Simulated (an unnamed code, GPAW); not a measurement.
## Zr2BrCl (model structure) sheet: optical absorption

A sheet has no bulk dielectric constant, so the results for Zr2BrCl (model structure) are given per area. The structure is a model built here, which may or may not match a known phase. The cell is first relaxed with the unnamed code.

Method: DFT, PBE, plane-wave PAW (GPAW data sets), scalar-relativistic, RPA, optical limit, in GPAW 26.7.0.

## 1. The structure

The cell holds 4 atoms: 2 Zr, 1 Br and 1 Cl. Its edges and angles: a = 3.510 Å, b = 3.510 Å, c = 37.981 Å, α = 90.0°, β = 90.0°, γ = 60.0°. The Cl of the upper face replaced by Br in a single layer of ZrCl. Vacuum lies along c. The height across the vacuum is the one that the program set for its solve, not the one typed.

## 2. Relaxation

The structure was built or cut out here, so it is relaxed before any spectrum is computed.

This step: DFT, PBE, plane-wave PAW, default files, scalar-relativistic, relaxation (unnamed code).

File input.yaml:

```yaml
crystal:
  lattice:
    - [3.5097148018, 0.0, 0.0]
    - [1.7548574009, 3.0395021784, 0.0]
    - [0.0, 0.0, 22.888944]
  atoms:
    - { symbol: Zr, position: [0.3333333333, 0.3333333333, 0.54683367] }
    - { symbol: Zr, position: [0.6666666667, 0.6666666667, 0.45316633] }
    - { symbol: Br, position: [0.0, 0.0, 0.65488678] }
    - { symbol: Cl, position: [0.0, 0.0, 0.34511322] }
  periodic: [true, true, false]
kpoints:
  mp_grid: { grid: [7, 7, 1] }
scf:
  occupations: { method: fermi_dirac, width: 0.05 }
hamiltonian:
  xc: pbe
output:
  forces: true
  stress: true
relax:
  f_tol: 0.02
  max_steps: 50
  cell: {}
```

On the command line:

```console
> dft run input.yaml --threads 1 --pin off --max-ram 4096MiB --backend cpu --events-out ev --progress --plain --runs-dir out
```

Numbers of over 12 decimals in the logs are rounded to 6 here.

Log:

```text
Warning: crystal.periodic: the lattice vector that does not repeat stood 0.000° off the slab's normal, 22.889 Å along it as the deck builds it. The run solves the slab on a vector along the normal, 37.981 Å long, with every atom where it was (on the deck's vector they left 15.80 Å outside them, and the widest stretch free of ions among them is 2.47 Å). A fractional position that the run reports is one of the run's ce [...]
crystal.periodic: the lattice vector that does not repeat stood 0.000° off the slab's normal, 22.889 Å along it as the deck builds it. The run solves the slab on a vector along the normal, 37.981 Å long, with every atom where it was (on the deck's vector they left 15.80 Å outside them, and the widest stretch free of ions among them is 2.47 Å). A fractional position that the run reports is one of the run's cell, which [...]
Engine: dft, aarch64-unknown-linux-gnu
Pseudopotentials: kind: paw
Pseudopotential: Zr, paw, valence charge 12, recommended cutoff 420 eV (normal), Zr.paw
Pseudopotential: Br, paw, valence charge 7, recommended cutoff 420 eV (normal), Br.paw
Pseudopotential: Cl, paw, valence charge 7, recommended cutoff 420 eV (normal), Cl.paw
Functional definition: PBE
  parameter kappa = 0.804
  parameter beta = 0.066725
  exchange = pbe_x(kappa = kappa, mu = beta*pi^2/3)
  correlation = pbe_c(beta = beta)
Crystal: 4 atoms, lattice volume = 405.171 Å³
Basis set: ecut = 420 eV, 7897 PW (Γ), exchange–correlation on 48×48×512 points (8 copies of the dense FFT grid, shifted against one another)
Bands: 23, of which v1, the nominal top of the filled ones, is band 19 counted from 1 (18 counted from 0)
Symmetry: 6 space group operations
Space group: P3m1 (ITA 156), of the structure as read, at distance tolerance 7.4e-5 Å
k-points: 8 of 49 (time reversal used)
Non-local potential: Zr, projectors of the file, l = 0: 3, l = 1: 2, l = 2: 2, l = 3: 2
Non-local potential: Br, projectors of the file, l = 0: 2, l = 1: 2, l = 2: 2
Non-local potential: Cl, projectors of the file, l = 0: 2, l = 1: 2, l = 2: 2
PAW form: soft (Blöchl's): semilocal exchange-correlation on the pseudo side does not see the compensation charge
PAW one-centre angular grid: Zr, 590 points (default); XC on 64 Gauss nodes
PAW one-centre angular grid: Br, 110 points (default); XC on 64 Gauss nodes
PAW one-centre angular grid: Cl, 110 points (default); XC on 64 Gauss nodes
Initial density: superposition of atomic densities (neutral atoms: chi_scale 0, normalization atom), corrected by the library's trained network
Initial wavefunctions: pseudopotential atomic-orbital guess
Functional: x = pbe(κ = 0.804, μ = 0.219515), c = pbe(β = 0.066725)
SCF iter   1: F=—  HF=-12232.604678 eV  |F-HF|=—  |Δ(HF+E_count)|=         —  Δρ=2.06e-3  dr2=2.42e-2  ethr=1.77e-3  ⟨swp⟩=10.8  Hψ=1259  notcnv=0
preconditioner: auto → LDOS  [insulator: Δε(μ)=0.410 eV  Ē_g=5.557 eV  σ=0.050 eV  W_gap=0.87  n_scr=22 (ndim 8)  ℏωp=8.7 eV  f_vac=0.717  D(μ)=0.74/eV (n_scr^D=6)  ε∞_Penn≈3.4  β→1.0]
SCF iter   2: F=—  HF=-12232.612084 eV  |F-HF|=—  |Δ(HF+E_count)|=   7.41e-3  Δρ=9.14e-4  dr2=2.51e-2  ethr=6.36e-5  ⟨swp⟩=3.5  Hψ=515  notcnv=0
SCF iter   3: F=—  HF=-12232.610303 eV  |F-HF|=—  |Δ(HF+E_count)|=   1.78e-3  Δρ=3.45e-4  dr2=5.87e-3  ethr=6.36e-5  ⟨swp⟩=2.1  Hψ=267  notcnv=0
SCF iter   4: F=—  HF=-12232.610053 eV  |F-HF|=—  |Δ(HF+E_count)|=   2.51e-4  Δρ=2.31e-4  dr2=7.86e-4  ethr=1.54e-5  ⟨swp⟩=2.9  Hψ=278  notcnv=0
SCF iter   5: F=—  HF=-12232.609947 eV  |F-HF|=—  |Δ(HF+E_count)|=   1.06e-4  Δρ=6.66e-5  dr2=2.15e-5  ethr=2.07e-6  ⟨swp⟩=2.9  Hψ=290  notcnv=0
SCF iter   6: F=—  HF=-12232.610110 eV  |F-HF|=—  |Δ(HF+E_count)|=   1.63e-4  Δρ=2.03e-5  dr2=2.42e-6  ethr=5.66e-8  ⟨swp⟩=3.1  Hψ=402  notcnv=0
SCF iter   7: F=—  HF=-12232.610110 eV  |F-HF|=—  |Δ(HF+E_count)|=   6.25e-7  Δρ=4.51e-6  dr2=2.67e-7  ethr=6.36e-9  ⟨swp⟩=3.1  Hψ=414  notcnv=0
SCF iter   8: F=—  HF=-12232.610111 eV  |F-HF|=—  |Δ(HF+E_count)|=   3.28e-7  Δρ=2.81e-6  dr2=1.97e-7  ethr=2.63e-10  ⟨swp⟩=7.0  Hψ=883  notcnv=0
SCF iter   9: F=-12232.610111 eV  HF=-12232.610111 eV  |F-HF|=1.66e-8  |Δ(HF+E_count)|=   5.05e-8  Δρ=1.09e-6  dr2=2.03e-8  ethr=2.63e-10  ⟨swp⟩=4.0  Hψ=716  notcnv=0
SCF 1 converged in 9 iterations: F = -12232.610111 eV  dr2 = 2.03e-8
  greatest PAW one-centre occupation: 0.996 electrons in one spin orbital (limit 2), on the Zr atom at site 0 (counted from 0), in its partial waves of l = 0
relax step   1: F+E_penalty+E_count = -12232.61011058 eV  Δ(F+E_penalty+E_count) = +0.000e0 eV  max|allowed force component| = 4.652e0 eV/Å  Δτ_max = 0.0000 Å  P = -2.494 N/m  Ω = 405.171 Å³  fix = [c, alpha, beta]  reactions: c +0.000 N/m  (9 SCF iters, dr2 threshold 1.00e-7 eV, accepted)
Crystal: 4 atoms, lattice volume = 404.015 Å³
Basis set: ecut = 420 eV, 7885 PW (Γ), exchange–correlation on 48×48×512 points (8 copies of the dense FFT grid, shifted against one another)
Initial density: handed on by an earlier stage of this run
Initial wavefunctions: those handed on with the density
iter 1 solved again at ethr=2.10e-3 eV; its pass at ethr=3.10e-3 eV (dr2=7.99e-1 eV) is discarded
SCF iter   1: F=—  HF=-12234.214684 eV  |F-HF|=—  |Δ(HF+E_count)|=         —  Δρ=6.82e-3  dr2=8.73e-1  ethr=2.10e-3  ⟨swp⟩=1.5  Hψ=1586  notcnv=0
preconditioner: auto → LDOS  [insulator: Δε(μ)=0.377 eV  Ē_g=6.198 eV  σ=0.050 eV  W_gap=0.87  n_scr=22 (ndim 8)  ℏωp=8.7 eV  f_vac=0.724  D(μ)=0.77/eV (n_scr^D=6)  ε∞_Penn≈3.0  β→1.0]
SCF iter   2: F=—  HF=-12235.157652 eV  |F-HF|=—  |Δ(HF+E_count)|=   9.43e-1  Δρ=1.42e-2  dr2=5.73e0  ethr=2.10e-3  ⟨swp⟩=5.2  Hψ=473  notcnv=0  recentre
SCF iter   3: F=—  HF=-12234.085865 eV  |F-HF|=—  |Δ(HF+E_count)|=    1.07e0  Δρ=2.16e-3  dr2=2.78e-2  ethr=2.10e-3  ⟨swp⟩=4.2  Hψ=449  notcnv=0
SCF iter   4: F=—  HF=-12234.088441 eV  |F-HF|=—  |Δ(HF+E_count)|=   2.58e-3  Δρ=1.25e-3  dr2=2.78e-2  ethr=7.32e-5  ⟨swp⟩=3.0  Hψ=449  notcnv=0
SCF iter   5: F=—  HF=-12234.084198 eV  |F-HF|=—  |Δ(HF+E_count)|=   4.24e-3  Δρ=4.57e-4  dr2=2.55e-3  ethr=7.32e-5  ⟨swp⟩=2.4  Hψ=259  notcnv=0
SCF iter   6: F=—  HF=-12234.084063 eV  |F-HF|=—  |Δ(HF+E_count)|=   1.35e-4  Δρ=1.98e-4  dr2=1.30e-4  ethr=6.70e-6  ⟨swp⟩=2.9  Hψ=352  notcnv=0
SCF iter   7: F=—  HF=-12234.084290 eV  |F-HF|=—  |Δ(HF+E_count)|=   2.27e-4  Δρ=6.47e-5  dr2=6.21e-5  ethr=3.42e-7  ⟨swp⟩=3.5  Hψ=430  notcnv=0
SCF iter   8: F=—  HF=-12234.084292 eV  |F-HF|=—  |Δ(HF+E_count)|=   2.18e-6  Δρ=2.77e-5  dr2=7.95e-6  ethr=1.63e-7  ⟨swp⟩=2.2  Hψ=262  notcnv=0
SCF iter   9: F=-12234.084293 eV  HF=-12234.084292 eV  |F-HF|=4.91e-7  |Δ(HF+E_count)|=   4.81e-7  Δρ=7.65e-6  dr2=1.98e-7  ethr=1.05e-9  ⟨swp⟩=6.2  Hψ=1109  notcnv=0
SCF 2 converged in 9 iterations: F = -12234.084293 eV  dr2 = 1.98e-7
relax step   2: F+E_penalty+E_count = -12234.08429294 eV  Δ(F+E_penalty+E_count) = -1.474e0 eV  max|allowed force component| = 2.219e0 eV/Å  Δτ_max = 0.1950 Å  P = -4.366 N/m  Ω = 404.015 Å³  energy of the carried Pulay correction = +2.159e-5 eV  fix = [c, alpha, beta]  reactions: c -0.000 N/m  (9 SCF iters, dr2 threshold 4.00e-7 eV, accepted)
Crystal: 4 atoms, lattice volume = 400.807 Å³
Basis set: ecut = 420 eV, 7837 PW (Γ), exchange–correlation on 48×48×512 points (8 copies of the dense FFT grid, shifted against one another)
iter 1 solved again at ethr=1.51e-3 eV; its pass at ethr=3.10e-3 eV (dr2=5.73e-1 eV) is discarded
SCF iter   1: F=—  HF=-12234.765671 eV  |F-HF|=—  |Δ(HF+E_count)|=         —  Δρ=5.22e-3  dr2=5.78e-1  ethr=1.51e-3  ⟨swp⟩=1.4  Hψ=1444  notcnv=0
preconditioner: auto → LDOS  [insulator: Δε(μ)=0.128 eV  Ē_g=6.877 eV  σ=0.050 eV  W_gap=0.55  n_scr=22 (ndim 8)  ℏωp=8.7 eV  f_vac=0.733  D(μ)=1.70/eV (n_scr^D=10)  ε∞_Penn≈2.6  β→1.0]
SCF iter   2: F=—  HF=-12235.015028 eV  |F-HF|=—  |Δ(HF+E_count)|=   2.49e-1  Δρ=9.10e-3  dr2=1.78e0  ethr=1.51e-3  ⟨swp⟩=4.4  Hψ=443  notcnv=0  recentre
SCF iter   3: F=—  HF=-12234.668012 eV  |F-HF|=—  |Δ(HF+E_count)|=   3.47e-1  Δρ=9.10e-4  dr2=1.22e-2  ethr=1.51e-3  ⟨swp⟩=3.4  Hψ=429  notcnv=0
SCF iter   4: F=—  HF=-12234.666329 eV  |F-HF|=—  |Δ(HF+E_count)|=   1.68e-3  Δρ=4.25e-4  dr2=3.16e-3  ethr=3.22e-5  ⟨swp⟩=2.9  Hψ=409  notcnv=0
SCF iter   5: F=—  HF=-12234.665893 eV  |F-HF|=—  |Δ(HF+E_count)|=   4.36e-4  Δρ=1.60e-4  dr2=1.18e-4  ethr=8.31e-6  ⟨swp⟩=2.9  Hψ=269  notcnv=0
SCF iter   6: F=—  HF=-12234.666096 eV  |F-HF|=—  |Δ(HF+E_count)|=   2.04e-4  Δρ=6.55e-5  dr2=1.53e-5  ethr=3.10e-7  ⟨swp⟩=3.0  Hψ=362  notcnv=0
SCF iter   7: F=—  HF=-12234.666118 eV  |F-HF|=—  |Δ(HF+E_count)|=   2.21e-5  Δρ=1.77e-5  dr2=1.16e-6  ethr=4.04e-8  ⟨swp⟩=2.6  Hψ=357  notcnv=0
SCF iter   8: F=-12234.666120 eV  HF=-12234.666120 eV  |F-HF|=1.86e-7  |Δ(HF+E_count)|=   1.74e-6  Δρ=4.82e-6  dr2=7.99e-8  ethr=1.05e-9  ⟨swp⟩=7.2  Hψ=919  notcnv=0
SCF 3 converged in 8 iterations: F = -12234.666120 eV  dr2 = 7.99e-8
relax step   3: F+E_penalty+E_count = -12234.66612035 eV  Δ(F+E_penalty+E_count) = -5.818e-1 eV  max|allowed force component| = 1.192e0 eV/Å  Δτ_max = 0.1966 Å  P = -3.119 N/m  Ω = 400.807 Å³  energy of the carried Pulay correction = +8.181e-5 eV  fix = [c, alpha, beta]  reactions: c -0.000 N/m  (8 SCF iters, dr2 threshold 4.00e-7 eV, accepted)
[...]
relax step   4: F+E_penalty+E_count = -12234.92120950 eV  Δ(F+E_penalty+E_count) = -2.551e-1 eV  max|allowed force component| = 7.288e-1 eV/Å  Δτ_max = 0.1963 Å  P = -0.171 N/m  Ω = 396.941 Å³  energy of the carried Pulay correction = +1.550e-4 eV  fix = [c, alpha, beta]  reactions: c -0.000 N/m  (8 SCF iters, dr2 threshold 4.00e-7 eV, accepted)
[...]
relax step   5: F+E_penalty+E_count = -12234.97515113 eV  Δ(F+E_penalty+E_count) = -5.394e-2 eV  max|allowed force component| = 3.077e-1 eV/Å  Δτ_max = 0.0799 Å  P = -0.141 N/m  Ω = 401.960 Å³  energy of the carried Pulay correction = +6.011e-5 eV  fix = [c, alpha, beta]  reactions: c -0.000 N/m  (7 SCF iters, dr2 threshold 4.00e-7 eV, accepted)
[...]
relax step   6: F+E_penalty+E_count = -12234.97828238 eV  Δ(F+E_penalty+E_count) = -3.131e-3 eV  max|allowed force component| = 1.006e-1 eV/Å  Δτ_max = 0.0228 Å  P = -0.108 N/m  Ω = 401.832 Å³  energy of the carried Pulay correction = +6.252e-5 eV  fix = [c, alpha, beta]  reactions: c -0.000 N/m  (6 SCF iters, dr2 threshold 4.00e-7 eV, accepted)
[...]
relax step   7: F+E_penalty+E_count = -12234.97886070 eV  Δ(F+E_penalty+E_count) = -5.783e-4 eV  max|allowed force component| = 5.240e-3 eV/Å  Δτ_max = 0.0085 Å  P = -0.021 N/m  Ω = 400.945 Å³  energy of the carried Pulay correction = +7.921e-5 eV  fix = [c, alpha, beta]  reactions: c -0.000 N/m  (6 SCF iters, dr2 threshold 4.00e-7 eV, accepted)
Initial wavefunctions: pseudopotential atomic-orbital guess (no wavefunctions were taken with the density)
iter 1 solved again at ethr=8.27e-8 eV; its pass at ethr=3.10e-3 eV (dr2=3.14e-5 eV) is discarded
SCF iter   1: F=—  HF=-12234.978599 eV  |F-HF|=—  |Δ(HF+E_count)|=         —  Δρ=5.29e-6  dr2=5.95e-8  ethr=8.27e-8  ⟨swp⟩=7.6  Hψ=2277  notcnv=0
preconditioner: auto → LDOS  [insulator: Δε(μ)=0.420 eV  Ē_g=7.729 eV  σ=0.050 eV  W_gap=0.84  n_scr=22 (ndim 8)  ℏωp=8.7 eV  f_vac=0.745  D(μ)=0.71/eV (n_scr^D=6)  ε∞_Penn≈2.3  β→1.0]
SCF iter   2: F=—  HF=-12234.978774 eV  |F-HF|=—  |Δ(HF+E_count)|=   1.75e-4  Δρ=3.25e-6  dr2=2.51e-7  ethr=1.57e-10  ⟨swp⟩=5.0  Hψ=645  notcnv=0
SCF iter   3: F=—  HF=-12234.978774 eV  |F-HF|=—  |Δ(HF+E_count)|=   3.25e-8  Δρ=9.14e-7  dr2=2.31e-8  ethr=1.57e-10  ⟨swp⟩=3.0  Hψ=300  notcnv=0
SCF iter   4: F=—  HF=-12234.978774 eV  |F-HF|=—  |Δ(HF+E_count)|=  4.27e-10  Δρ=3.18e-7  dr2=1.46e-9  ethr=6.08e-11  ⟨swp⟩=2.9  Hψ=301  notcnv=0
SCF iter   5: F=—  HF=-12234.978774 eV  |F-HF|=—  |Δ(HF+E_count)|=  5.31e-10  Δρ=1.06e-7  dr2=9.05e-11  ethr=3.83e-12  ⟨swp⟩=3.0  Hψ=357  notcnv=0
SCF iter   6: F=-12234.978774 eV  HF=-12234.978774 eV  |F-HF|=2.31e-10  |Δ(HF+E_count)|=  2.86e-10  Δρ=3.59e-8  dr2=6.57e-12  ethr=1.00e-12  ⟨swp⟩=8.2  Hψ=1387  notcnv=0
SCF 8 converged in 6 iterations: F = -12234.978774 eV  dr2 = 6.57e-12
relax step   8: F+E_penalty+E_count = -12234.97877435 eV  Δ(F+E_penalty+E_count) = +8.636e-5 eV  max|allowed force component| = 5.363e-3 eV/Å  Δτ_max = 0.0000 Å  P = -0.020 N/m  Ω = 400.945 Å³  fix = [c, alpha, beta]  reactions: c -0.000 N/m  stress off target by 1.99e-2 N/m on what of the cell is left free  SCF on the basis re-selected at this cell (its energy is not comparable with the rows above)  (6 SCF iters)
basis re-selected at this cell: Δ(F+E_penalty+E_count) = +8.636e-5 eV, ΔP = +0.001 N/m vs the last step (what re-selecting the basis moved, of the pressure what is left beyond the Pulay correction that the steps carried, after the strain that the cell walked since its last selection, with what the two solves' SCF thresholds leave and, on support functions, any second-order correction that the steps lacked; it is no m [...]
SCF converged after 6 iterations
Free energy (F): -12234.978774 eV
Harris-Foulkes:  -12234.978774 eV  (|F-HF|=2.31e-10)
Internal energy: -12234.972499 eV  (E = F + TS)
E sigma→0 (E₀):  -12234.975637 eV
Entropy (-TS):   -0.006275 eV (-1.569 meV/atom)
Fermi energy:    -3.705775 eV
--- Per-component energies (eV) ---
  E_band       = -814.044047
  E_kinetic    = 958.616690
  E_local      = -89200.260885  (includes V_loc(G=0)·N_el)
  E_nonlocal   = 258.102160
  E_hartree    = 43972.698872
  E_xc         = -694.668413
  E_vxc        = -607.119192  (∫ρ·V_xc dr)
  E_paw        = -8813.664976  (= ΣΔE_a)
  E_vpaw       = -168.780537  (= ΣTr[D̂ρ^β])
  E_aug_tail   = 0.000138  (compensation charges beyond the density's cutoff)
  E_ewald      = 41284.203916
  E_smearing   = -0.006275  (= −TS)
  E_closure    = -0.000000  (closes the sum)
  Σ components = -12234.978774   (vs F -12234.978774, Δ=0.00e0)
--- Forces (eV/Å), atoms counted from 1 ---
  atom   1  Zr    -0.00000000    -0.00000000     0.00334495
  atom   2  Zr    -0.00000000     0.00000000     0.00116832
  atom   3  Br     0.00000000    -0.00000000    -0.00536331
  atom   4  Cl    -0.00000000     0.00000000     0.00085011
  max |Σ_I F_I| component: 6.55e-8 eV/Å
--- 2D stress c σ (N/m, compression-positive) ---
       -0.019908       0.000000       0.000000
        0.000000      -0.019908      -0.000000
        0.000000      -0.000000      -0.000000
  P = ½ c Tr σ = -0.0199 N/m
--- Relaxed structure (7 steps of the walk, 7 accepted, 1 SCFs on fresh bases) ---
  F+E_penalty+E_count = -12234.97877435 eV   max|allowed force component| = 5.363e-3 eV/Å   (the final SCF, on the basis selected at the relaxed cell)
  cell:  # Å, volume = 400.9452 Å³
    - [3.491365, 0, 0]
    - [1.745683, 3.023611, 0]
    - [0, 0, 37.980779]
  atoms:
    - { symbol: Zr, position: [0.333333, 0.333333, 0.331202] }
    - { symbol: Zr, position: [0.666667, 0.666667, 0.268992] }
    - { symbol: Br, position: [0, 0, 0.381422] }
    - { symbol: Cl, position: [0, 0, 0.223675] }
```

Run time: 60 s. Hardware: 1 thread of Arm Neoverse V1, shared host; peak memory 0.49 GiB.

With the open boundary the program solves in a cell lengthened to 38.0 Å along the normal; volumes below are of that cell.

Step by step:

```
step  energy less that of the first step (eV)  largest force component (eV/Å)  volume (Å³)
   1                                   0.0000                          4.6522       405.17
   2                                  -1.4742                          2.2186       404.01
   3                                  -2.0560                          1.1918       400.81
   4                                  -2.3111                          0.7288       396.94
   5                                  -2.3650                          0.3078       401.96
   6                                  -2.3682                          0.1006       401.83
   7                                  -2.3687                          0.0052       400.95
  8*                                  -2.3687                          0.0054       400.95
```

Relaxation steps marked * repeat the geometry before them on a plane-wave basis chosen anew for their cell, so energy and pressure can jump there.

The run keeps the 6 symmetry operations that it works with, so distortions that break them were not tested.

```
cell as run  before  after  change
      a (Å)   3.510  3.491  -0.5 %
      b (Å)   3.510  3.491  -0.5 %
```

The atoms that moved most (Å, along periodic axes as changes of fractional coordinates times the final cell, across vacuum about the mean position):

```
atom     dx     dy      dz  length
 Cl4  0.000  0.000   0.596   0.596
 Br3  0.000  0.000  -0.503   0.503
 Zr2  0.000  0.000  -0.156   0.156
 Zr1  0.000  0.000   0.063   0.063
```

Final coordinates:

```xyz
4
Lattice="3.4914 0.0000 0.0000 1.7457 3.0236 0.0000 0.0000 0.0000 37.9808" Properties=species:S:1:pos:R:3
Zr    1.7457    1.0079   12.5793
Zr    3.4914    2.0157   10.2165
Br    0.0000    0.0000   14.4867
Cl    0.0000    0.0000    8.4954
```

The relaxation ends with a largest force component of 0.0054 eV/Å.

(Continued in part 2 of 2.)

[Machine, clock and banner lines and Python warnings are left out of the logs.]

[Logs are printed without paths, hosts, clocks, repeated set-up lines and the standing remarks that a program may print on its own settings, such as how far it seeks lower states.]

[Hosts, paths, dates, database ids (printed as entryN), source tags and the programs' standing remarks are cut or masked in the printed files.]
